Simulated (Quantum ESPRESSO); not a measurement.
# Core-hole calculation of the Ti K edge in TiS2 (P-3m1)

What does one-electron theory with a core hole give for the Ti K edge of TiS2 (P-3m1)?

Calculated with Quantum ESPRESSO 7.5; X-ray absorption near-edge structure, plane-wave PAW LDA, one-electron final states by a Lanczos continued fraction.

Most raw output is cut from this account.

The database entry behind the starting cell is an old determination (1949), so it need not match the best structure at ambient conditions.

## Step 1: The structure

It takes space group P-3m1 (No. 164, trigonal). Conventional cell: a = 3.412 Å, b = 3.412 Å, c = 5.695 Å, α = 90.00°, β = 90.00°, γ = 120.00°. Nearest to Ti lie 6 S at 2.43 Å. Nearest to S lie 3 Ti at 2.43 Å. Farther neighbours and most contacts between anions are not listed.

## Step 2: Ground state of the crystal

The ground state comes first: it tells whether the system has a gap, which decides how the excited electron is treated.

The PAW data sets are made with ld1.x, with reconstruction data.

Input file scf.in:

```
&control
   calculation='scf', prefix='x', pseudo_dir='../pp', outdir='tmp', tprnfor=.true.
/
&system
   ibrav=0, nat=3, ntyp=2, nbnd=12
   ecutwfc=40, ecutrho=310
   occupations='smearing', smearing='mv', degauss=0.015
/
&electrons
   conv_thr=3.0e-08, electron_maxstep=120
   mixing_beta=0.5
/
ATOMIC_SPECIES
Ti3 1.0 Ti.lda-nx-kjpaw.UPF
S 1.0 S.lda-nl-kjpaw.UPF
CELL_PARAMETERS angstrom
  3.41200000 0.00000000 0.00000000
  -1.70600000 2.95487868 0.00000000
  0.00000000 0.00000000 5.69500000
ATOMIC_POSITIONS crystal
Ti3  0.00000000 0.00000000 0.00000000
S    0.66666667 0.33333333 0.75000000
S    0.33333333 0.66666667 0.25000000
K_POINTS automatic
9 9 5 0 0 0
```

Started as:

```
$ OMP_NUM_THREADS=1 mpirun --oversubscribe --bind-to none -np 4 pw.x -nk 4 -in scf.in > scf.out
```

Run time: 5 s. Hardware: 4 MPI ranks of Intel Xeon Platinum 8488C (Sapphire Rapids), shared host; peak memory 0.09 GiB.

Absorbing atoms carry a label of their own (element plus a letter or digit), as the spectrum program needs them as separate species.

The mesh shows no gap, so the system is treated as a metal and the core electron is put at the Fermi level (neutral cell).

## Step 3: Spectrum without a core hole, Ti atom 1

Without a hole the spectrum is the empty density of states of the right symmetry on the absorber, weighted by matrix elements. It needs only the small cell and serves as the baseline.

The absorber has 6 S at 2.43 Å (octahedral, site symmetry -3m).

Input file xspectra.in:

```
&input_xspectra
   calculation='xanes_dipole', edge='K'
   prefix='x', outdir='tmp', xiabs=1, xe0=5.9661
   xonly_plot=.false., x_save_file='xanes.sav'
   xniter=3000, xcheck_conv=20, xerror=0.005
   xcoordcrys=.false., xepsilon(1)=1, xepsilon(2)=0, xepsilon(3)=0
/
&plot
   xnepoint=413, xemin=-10, xemax=45, terminator=.true., cut_occ_states=.true.
   xgamma=0.4
/
&pseudos
   filecore='../Ti.wfc'
/
&cut_occ
   cut_desmooth=0.1, cut_stepl=0.05, cut_stepu=0.05, cut_ierror=1e-5
/
8 8 4 0 0 0
```

Started as:

```
$ OMP_NUM_THREADS=1 mpirun --oversubscribe --bind-to none -np 4 xspectra.x -nk 4 -in xspectra.in > xspectra.out
```

Wall time 25 s (4 MPI ranks); peak memory 0.08 GiB; 96 s of CPU time.

The Ti K spectrum, Ti atom 1, no core hole (energy from the energy zero of the input (xe0, at the border of filled and empty states); intensity scaled to a mean of 1 over the first 20 eV; the points at xe0, where the cut of filled states can leave a spike, are interpolated; polarised curves are means over the symmetry-equivalent atoms):

```tsv
E (eV)	isotropic	ε ⊥ c	ε ∥ c
-2.0	0.03	0.03	0.02
-1.0	0.04	0.04	0.03
0.0	0.09	0.11	0.04
1.0	0.18	0.25	0.05
2.0	0.16	0.22	0.06
3.0	0.14	0.15	0.12
4.0	0.13	0.14	0.10
5.0	0.15	0.15	0.13
6.0	0.40	0.43	0.34
7.0	0.96	0.93	1.01
8.0	1.35	1.26	1.52
9.0	1.92	2.00	1.76
10.0	2.20	2.43	1.74
11.0	1.90	1.97	1.77
12.0	1.15	1.16	1.11
13.0	0.94	0.74	1.33
14.0	1.20	1.08	1.44
15.0	1.35	1.25	1.56
16.0	1.11	1.07	1.21
17.0	1.27	1.30	1.21
18.0	1.43	1.40	1.51
19.0	1.33	1.16	1.67
20.0	1.55	1.58	1.50
21.0	1.81	2.00	1.45
22.0	2.05	2.22	1.73
23.0	1.92	2.13	1.50
24.0	1.53	1.48	1.63
25.0	1.53	1.21	2.16
26.0	1.60	1.46	1.87
27.0	1.50	1.61	1.28
28.0	1.66	1.65	1.69
29.0	1.55	1.56	1.53
30.0	1.71	1.70	1.73
31.0	1.69	1.65	1.76
32.0	1.83	1.95	1.57
```

Main maxima below 30 eV (height): 1.5 eV (0.22), 10.4 eV (2.40), 20.7 eV (1.86), 21.8 eV (2.10), 23.4 eV (2.00), 26.2 eV (1.63) and 28.3 eV (1.70). A K edge sees empty p states. The first eV above the zero hold little dipole weight, as the lowest empty bands are of d character; the main edge, of 4p character, rises through 0.6 near 7 eV above the zero.

## Step 4: Another broadening

The final state's lifetime shortens with energy, so measured features broaden above the edge; the saved Lanczos coefficients are redrawn with a width that grows.

Input file xspectra_plot.in:

```
&input_xspectra
   calculation='xanes_dipole', edge='K'
   prefix='x', outdir='tmp', xiabs=1, xe0=5.9661
   xonly_plot=.true., x_save_file='xanes.sav'
   xniter=3000, xcheck_conv=20, xerror=0.005
   xcoordcrys=.false., xepsilon(1)=1, xepsilon(2)=0, xepsilon(3)=0
/
&plot
   xnepoint=413, xemin=-10, xemax=45, terminator=.true., cut_occ_states=.true.
   gamma_mode='variable', gamma_energy(1)=4, gamma_energy(2)=25, gamma_value(1)=0.47, gamma_value(2)=4
/
&pseudos
   filecore='../Ti.wfc'
/
&cut_occ
   cut_desmooth=0.1, cut_stepl=0.05, cut_stepu=0.05, cut_ierror=1e-5
/
8 8 4 0 0 0
```

Started as:

```
$ OMP_NUM_THREADS=1 xspectra.x -in xspectra_plot.in > xspectra_plot.out
```

It took 5.9 s on 1 MPI rank; peak memory 0.05 GiB.

With a Lorentzian half width 0.47 eV up to 4 eV, rising linearly to 4 eV at 25 eV, the maxima are 1.5 eV (0.23), 9.9 eV (1.72) and 22.2 eV (1.56).

## Step 5: Reference energy of the supercell

The photon energy needs a difference of total energies, so the cell and mesh of the coming hole run are first run without a hole.

Input file scf.in:

```
&control
   calculation='scf', prefix='x', pseudo_dir='../pp', outdir='tmp', tprnfor=.true.
/
&system
   ibrav=0, nat=9, ntyp=2, nbnd=29
   ecutwfc=40, ecutrho=310
   occupations='smearing', smearing='mv', degauss=0.015
/
&electrons
   conv_thr=9.0e-08, electron_maxstep=120
   mixing_beta=0.5
/
ATOMIC_SPECIES
Ti 1.0 Ti.lda-nx-kjpaw.UPF
S 1.0 S.lda-nl-kjpaw.UPF
CELL_PARAMETERS angstrom
  0.00000000 -5.90975736 0.00000000
  5.11800000 -2.95487868 0.00000000
  -1.70600000 2.95487868 5.69500000
ATOMIC_POSITIONS crystal
Ti   0.00000000 0.00000000 0.00000000
Ti   0.33333333 0.33333333 0.00000000
Ti   0.66666667 0.66666667 0.00000000
S    0.91666667 0.58333333 0.75000000
S    0.25000000 0.91666667 0.75000000
S    0.58333333 0.25000000 0.75000000
S    0.75000000 0.08333333 0.25000000
S    0.08333333 0.41666667 0.25000000
S    0.41666667 0.75000000 0.25000000
K_POINTS automatic
5 5 5 0 0 0
```

Started as:

```
$ OMP_NUM_THREADS=1 mpirun --oversubscribe --bind-to none -np 4 pw.x -nk 4 -in scf.in > scf.out
```

The job ended after 24 s (4 MPI ranks; peak memory 0.21 GiB; 96 s of CPU time).

Reference energy: -134545.270 eV with the cores included.

## Step 6: The atom with a core hole

The final state has one core electron fewer, so a PAW data set is made for an atom with that hole.

Input file Ti.lda-nx-kjpaw-1sch.ld1.in:

```
&input
   title='Ti', zed=22., rel=1, iswitch=3, dft='PZ',
   config='1s1 2s2 2p6 3s2 3p6 4s2 4p0 3d3'
/
&inputp
   file_pseudopw='Ti.lda-nx-kjpaw-1sch.UPF', author='',
   lpaw=.true.,
   pseudotype=3,
   lloc=-1,
   rcloc=2.55,
   which_augfun='PSQ',
   rmatch_augfun_nc=.true.,
   nlcc=.true.,
   new_core_ps=.true.,
   rcore=1.3,
   tm=.true.,
   zval=5,
   lgipaw_reconstruction=.true., use_paw_as_gipaw=.true.
/
6
4S  1  0  2.00  0.00  2.00  2.75  0.0
4S  1  0  0.00  3.00  2.00  2.75  0.0
4P  2  1  0.00  0.00  2.00  2.75  0.0
4P  2  1  0.00  3.00  2.00  2.75  0.0
3D  3  2  3.00  0.00  1.20  2.30  0.0
3D  3  2  0.00  0.30  1.20  2.30  0.0
```

Started as:

```
$ ld1.x < Ti.lda-nx-kjpaw-1sch.ld1.in > Ti.lda-nx-kjpaw-1sch.ld1.out
```

Wall time 0.91 s (1 MPI rank); peak memory 0.12 GiB.

Removing the core electron and adding it to the valence shell costs the free atom 4972.0 eV.

## Step 7: Supercell with XCH, Ti atom 1

The holes are 5.9 Å apart. The excited electron is kept in the cell, where it fills the lowest empty states and screens the hole.

scf.in: that of step 5 with these lines changed.

```diff
@@ -4,3 +4,3 @@
 &system
-   ibrav=0, nat=9, ntyp=2, nbnd=29
+   ibrav=0, nat=9, ntyp=3, nbnd=30
    ecutwfc=40, ecutrho=310
@@ -13,2 +13,3 @@
 ATOMIC_SPECIES
+Ti0 1.0 Ti.lda-nx-kjpaw-1sch.UPF
 Ti 1.0 Ti.lda-nx-kjpaw.UPF
@@ -20,3 +21,3 @@
 ATOMIC_POSITIONS crystal
-Ti   0.00000000 0.00000000 0.00000000
+Ti0  0.00000000 0.00000000 0.00000000
 Ti   0.33333333 0.33333333 0.00000000
```

Started as:

```
$ OMP_NUM_THREADS=1 mpirun --oversubscribe --bind-to none -np 4 pw.x -nk 4 -in scf.in > scf.out
```

Elapsed: 30 s, on 4 MPI ranks; peak memory 0.22 GiB; 2 min of CPU time.

Energy with the hole: -129573.450 eV, cores included.

## Step 8: Spectrum with XCH, Ti atom 1

The Lanczos recursion gives the spectrum without computing empty bands; each polarisation needs a run of its own on the full k mesh. xe0 is set between filled and empty states, and states below it are cut, here at the Fermi level, which holds the excited electron. The file of filecore holds the core orbital, taken from the hole-free data set.

xspectra.in: that of step 3 with these lines changed.

```diff
@@ -2,3 +2,3 @@
    calculation='xanes_dipole', edge='K'
-   prefix='x', outdir='tmp', xiabs=1, xe0=5.9661
+   prefix='x', outdir='tmp', xiabs=1, xe0=5.9707
    xonly_plot=.false., x_save_file='xanes.sav'
@@ -17,2 +17,2 @@
 /
-8 8 4 0 0 0
+5 5 5 0 0 0
```

xspectra_1.in, as its differences from xspectra.in of step 8:

```diff
@@ -5,3 +5,3 @@
    xniter=3000, xcheck_conv=20, xerror=0.005
-   xcoordcrys=.false., xepsilon(1)=1, xepsilon(2)=0, xepsilon(3)=0
+   xcoordcrys=.false., xepsilon(1)=0, xepsilon(2)=0, xepsilon(3)=1
 /
```

Started as:

```
$ OMP_NUM_THREADS=1 mpirun --oversubscribe --bind-to none -np 4 xspectra.x -nk 4 -in xspectra.in > xspectra.out
```

Run time: 99 s. Hardware: 4 MPI ranks; peak memory 0.17 GiB; 6.6 min of CPU time.

The Ti K spectrum, Ti atom 1, excited-electron core hole (neutral cell) (energy from the energy zero of the input (xe0, at the border of filled and empty states); intensity scaled to a mean of 1 over the first 20 eV; the points at xe0, where the cut of filled states can leave a spike, are interpolated; polarised curves are means over the symmetry-equivalent atoms):

```tsv
E (eV)	isotropic	ε ⊥ c	ε ∥ c
-2.00	0.03	0.03	0.02
-1.25	0.03	0.04	0.03
-0.50	0.05	0.06	0.03
0.25	0.11	0.14	0.06
1.00	0.15	0.21	0.05
1.75	0.19	0.26	0.06
2.50	0.11	0.14	0.07
3.25	0.14	0.15	0.12
4.00	0.13	0.14	0.11
4.75	0.13	0.14	0.12
5.50	0.24	0.27	0.20
6.25	0.53	0.56	0.48
7.00	1.08	1.05	1.12
7.75	1.40	1.39	1.44
8.50	1.72	1.66	1.86
9.25	2.08	2.34	1.56
10.00	2.27	2.38	2.05
10.75	1.91	2.05	1.62
11.50	1.27	1.23	1.34
12.25	0.96	0.91	1.06
13.00	0.89	0.75	1.17
13.75	1.10	0.91	1.48
14.50	1.25	1.17	1.41
15.25	1.32	1.23	1.50
16.00	1.14	1.09	1.24
16.75	1.23	1.25	1.19
17.50	1.37	1.39	1.32
18.25	1.46	1.38	1.61
19.00	1.31	1.22	1.50
19.75	1.56	1.50	1.66
20.50	1.96	2.10	1.69
21.25	2.05	2.30	1.55
22.00	1.97	2.13	1.65
22.75	1.75	1.89	1.47
23.50	1.75	1.82	1.62
24.25	1.53	1.35	1.89
25.00	1.57	1.28	2.15
25.75	1.41	1.34	1.55
26.50	1.58	1.63	1.47
27.25	1.70	1.76	1.58
28.00	1.61	1.61	1.63
28.75	1.55	1.49	1.66
29.50	1.54	1.52	1.59
30.25	1.83	1.90	1.67
31.00	1.73	1.83	1.53
31.75	1.77	1.82	1.66
```

Main maxima below 30 eV (height): 1.6 eV (0.20), 10.2 eV (2.28), 18.2 eV (1.47), 21.6 eV (2.12), 23.8 eV (1.79), 25.2 eV (1.58) and 27.4 eV (1.71). A K edge sees empty p states. The first eV above the zero hold little dipole weight, as the lowest empty bands are of d character; the main edge, of 4p character, rises through 0.6 near 6 eV above the zero.

The total-energy difference is 4971.82 eV. One term is added: -22.68 eV, since the hole is spin-paired here and a spin-polarised one costs that much less in the free atom (computed apart). The photon energy is then 4949.14 eV. The tabulated edge of the element is 4966 eV. The functional leaves an error in such absolute values: in the free atom LDA prices this hole 13.2 eV below PBE (computed apart), and PBE is itself good to a few eV.

## Step 9: Another broadening

xspectra_plot.in: that of step 4 with these lines changed.

```diff
@@ -2,3 +2,3 @@
    calculation='xanes_dipole', edge='K'
-   prefix='x', outdir='tmp', xiabs=1, xe0=5.9661
+   prefix='x', outdir='tmp', xiabs=1, xe0=5.9707
    xonly_plot=.true., x_save_file='xanes.sav'
@@ -17,2 +17,2 @@
 /
-8 8 4 0 0 0
+5 5 5 0 0 0
```

Started as:

```
$ OMP_NUM_THREADS=1 xspectra.x -in xspectra_plot.in > xspectra_plot.out
```

Wall time 4.1 s (1 MPI rank); peak memory 0.05 GiB.

With a Lorentzian half width 0.47 eV up to 4 eV, rising linearly to 4 eV at 25 eV, the maxima are 1.5 eV (0.21), 9.6 eV (1.71) and 21.8 eV (1.55).

## Step 10: Spectrum with XCH, other settings, Ti atom 1

This attempt departs from the first core-hole run: k mesh from sound to 1×1×1.

xspectra.in: that of step 8 with these lines changed.

```diff
@@ -17,2 +17,2 @@
 /
-5 5 5 0 0 0
+1 1 1 0 0 0
```

Started as:

```
$ OMP_NUM_THREADS=1 mpirun --oversubscribe --bind-to none -np 4 xspectra.x -in xspectra.in > xspectra.out
```

It took 5 s on 4 MPI ranks; peak memory 0.14 GiB; 18 s of CPU time.

The run finished. A setting was moved off its sound value on purpose, so it serves as a test and not as the result.

The fault put into the input: the spectrum is summed over the zone centre alone.

The scaled spectrum changes by 52 % r.m.s. Another feature, at 17.5 eV (3.34), becomes the highest below 24 eV; the one at 10.2 eV (2.28) is now at 9.5 eV (1.90).

```tsv
E (eV)	first run	this run
-2.0	0.03	0.03
-0.5	0.05	0.12
1.0	0.15	0.13
2.5	0.11	0.10
4.0	0.13	0.18
5.5	0.24	0.36
7.0	1.08	0.61
8.5	1.72	1.33
10.0	2.27	0.95
11.5	1.27	2.63
13.0	0.89	0.63
14.5	1.25	2.59
16.0	1.14	0.90
17.5	1.37	3.34
19.0	1.31	0.41
20.5	1.96	0.60
22.0	1.97	2.14
23.5	1.75	1.30
25.0	1.57	0.65
26.5	1.58	2.83
28.0	1.61	1.17
29.5	1.54	1.41
31.0	1.73	1.12
```

## Step 11: Cell without a hole, the energy reference

The cell and mesh change for the next run, so it gets a reference energy of its own.

Input file scf.in:

```
&control
   calculation='scf', prefix='x', pseudo_dir='../pp', outdir='tmp', tprnfor=.true.
/
&system
   ibrav=0, nat=3, ntyp=2, nbnd=12
   ecutwfc=40, ecutrho=310
   occupations='smearing', smearing='mv', degauss=0.015
/
&electrons
   conv_thr=3.0e-08, electron_maxstep=120
   mixing_beta=0.5
/
ATOMIC_SPECIES
Ti 1.0 Ti.lda-nx-kjpaw.UPF
S 1.0 S.lda-nl-kjpaw.UPF
CELL_PARAMETERS angstrom
  1.70600000 -2.95487868 0.00000000
  -1.70600000 -2.95487868 0.00000000
  0.00000000 0.00000000 -5.69500000
ATOMIC_POSITIONS crystal
Ti   0.00000000 0.00000000 0.00000000
S    0.33333333 0.33333333 0.25000000
S    0.66666667 0.66666667 0.75000000
K_POINTS automatic
8 8 5 0 0 0
```

Started as:

```
$ OMP_NUM_THREADS=1 mpirun --oversubscribe --bind-to none -np 4 pw.x -nk 4 -in scf.in > scf.out
```

The job ended after 4.6 s (4 MPI ranks; peak memory 0.09 GiB).

## Step 12: Cell with XCH, Ti atom 1

A smaller cell brings the holes closer; here they are 3.4 Å apart.

Changed against the first core-hole run: supercell atoms from 9 to 3.

scf.in: that of step 11 with these lines changed.

```diff
@@ -4,3 +4,3 @@
 &system
-   ibrav=0, nat=3, ntyp=2, nbnd=12
+   ibrav=0, nat=3, ntyp=2, nbnd=13
    ecutwfc=40, ecutrho=310
@@ -13,3 +13,3 @@
 ATOMIC_SPECIES
-Ti 1.0 Ti.lda-nx-kjpaw.UPF
+Ti0 1.0 Ti.lda-nx-kjpaw-1sch.UPF
 S 1.0 S.lda-nl-kjpaw.UPF
@@ -20,3 +20,3 @@
 ATOMIC_POSITIONS crystal
-Ti   0.00000000 0.00000000 0.00000000
+Ti0  0.00000000 0.00000000 0.00000000
 S    0.33333333 0.33333333 0.25000000
```

Elapsed: 4.9 s, on 4 MPI ranks; peak memory 0.09 GiB.

## Step 13: Spectrum with XCH, Ti atom 1

Changed against the first core-hole run: supercell atoms from 9 to 3.

xspectra.in: that of step 10 with these lines changed.

```diff
@@ -2,3 +2,3 @@
    calculation='xanes_dipole', edge='K'
-   prefix='x', outdir='tmp', xiabs=1, xe0=5.9707
+   prefix='x', outdir='tmp', xiabs=1, xe0=5.9572
    xonly_plot=.false., x_save_file='xanes.sav'
@@ -17,2 +17,2 @@
 /
-1 1 1 0 0 0
+8 8 4 0 0 0
```

Started as:

```
$ OMP_NUM_THREADS=1 mpirun --oversubscribe --bind-to none -np 4 xspectra.x -nk 4 -in xspectra.in > xspectra.out
```

It took 24 s on 4 MPI ranks; peak memory 0.08 GiB; 93 s of CPU time.

These settings depart from the first run's and aren't meant as converged.

Against the first run the r.m.s. difference is 6 %. The highest intensity below 24 eV goes from 10.2 eV (2.28) to 10.2 eV (2.47).

```tsv
E (eV)	first run	this run
-2.0	0.03	0.03
-0.5	0.05	0.07
1.0	0.15	0.24
2.5	0.11	0.13
4.0	0.13	0.09
5.5	0.24	0.24
7.0	1.08	1.09
8.5	1.72	1.74
10.0	2.27	2.40
11.5	1.27	1.17
13.0	0.89	0.84
14.5	1.25	1.31
16.0	1.14	1.09
17.5	1.37	1.41
19.0	1.31	1.37
20.5	1.96	1.83
22.0	1.97	1.90
23.5	1.75	1.69
25.0	1.57	1.53
26.5	1.58	1.41
28.0	1.61	1.75
29.5	1.54	1.58
31.0	1.73	1.75
```

(Continued in part 2 of 2.)

[Logs are printed without paths, hosts, clocks, repeated set-up lines and the standing remarks that a program may print on its own settings, such as how far it seeks lower states.]

[Hosts, paths, dates, database ids (printed as entryN), source tags and the programs' standing remarks are cut or masked in the printed files.]

[Lists of maxima count a maximum above −3 eV only where it reaches 4 % of the highest in the window and stands out from its surroundings by 2 % of it (1.5 % where it reaches 55 %); shoulders and weaker maxima are passed over, and of the rest the first, up to two pre-edge ones and the few strongest are named.]
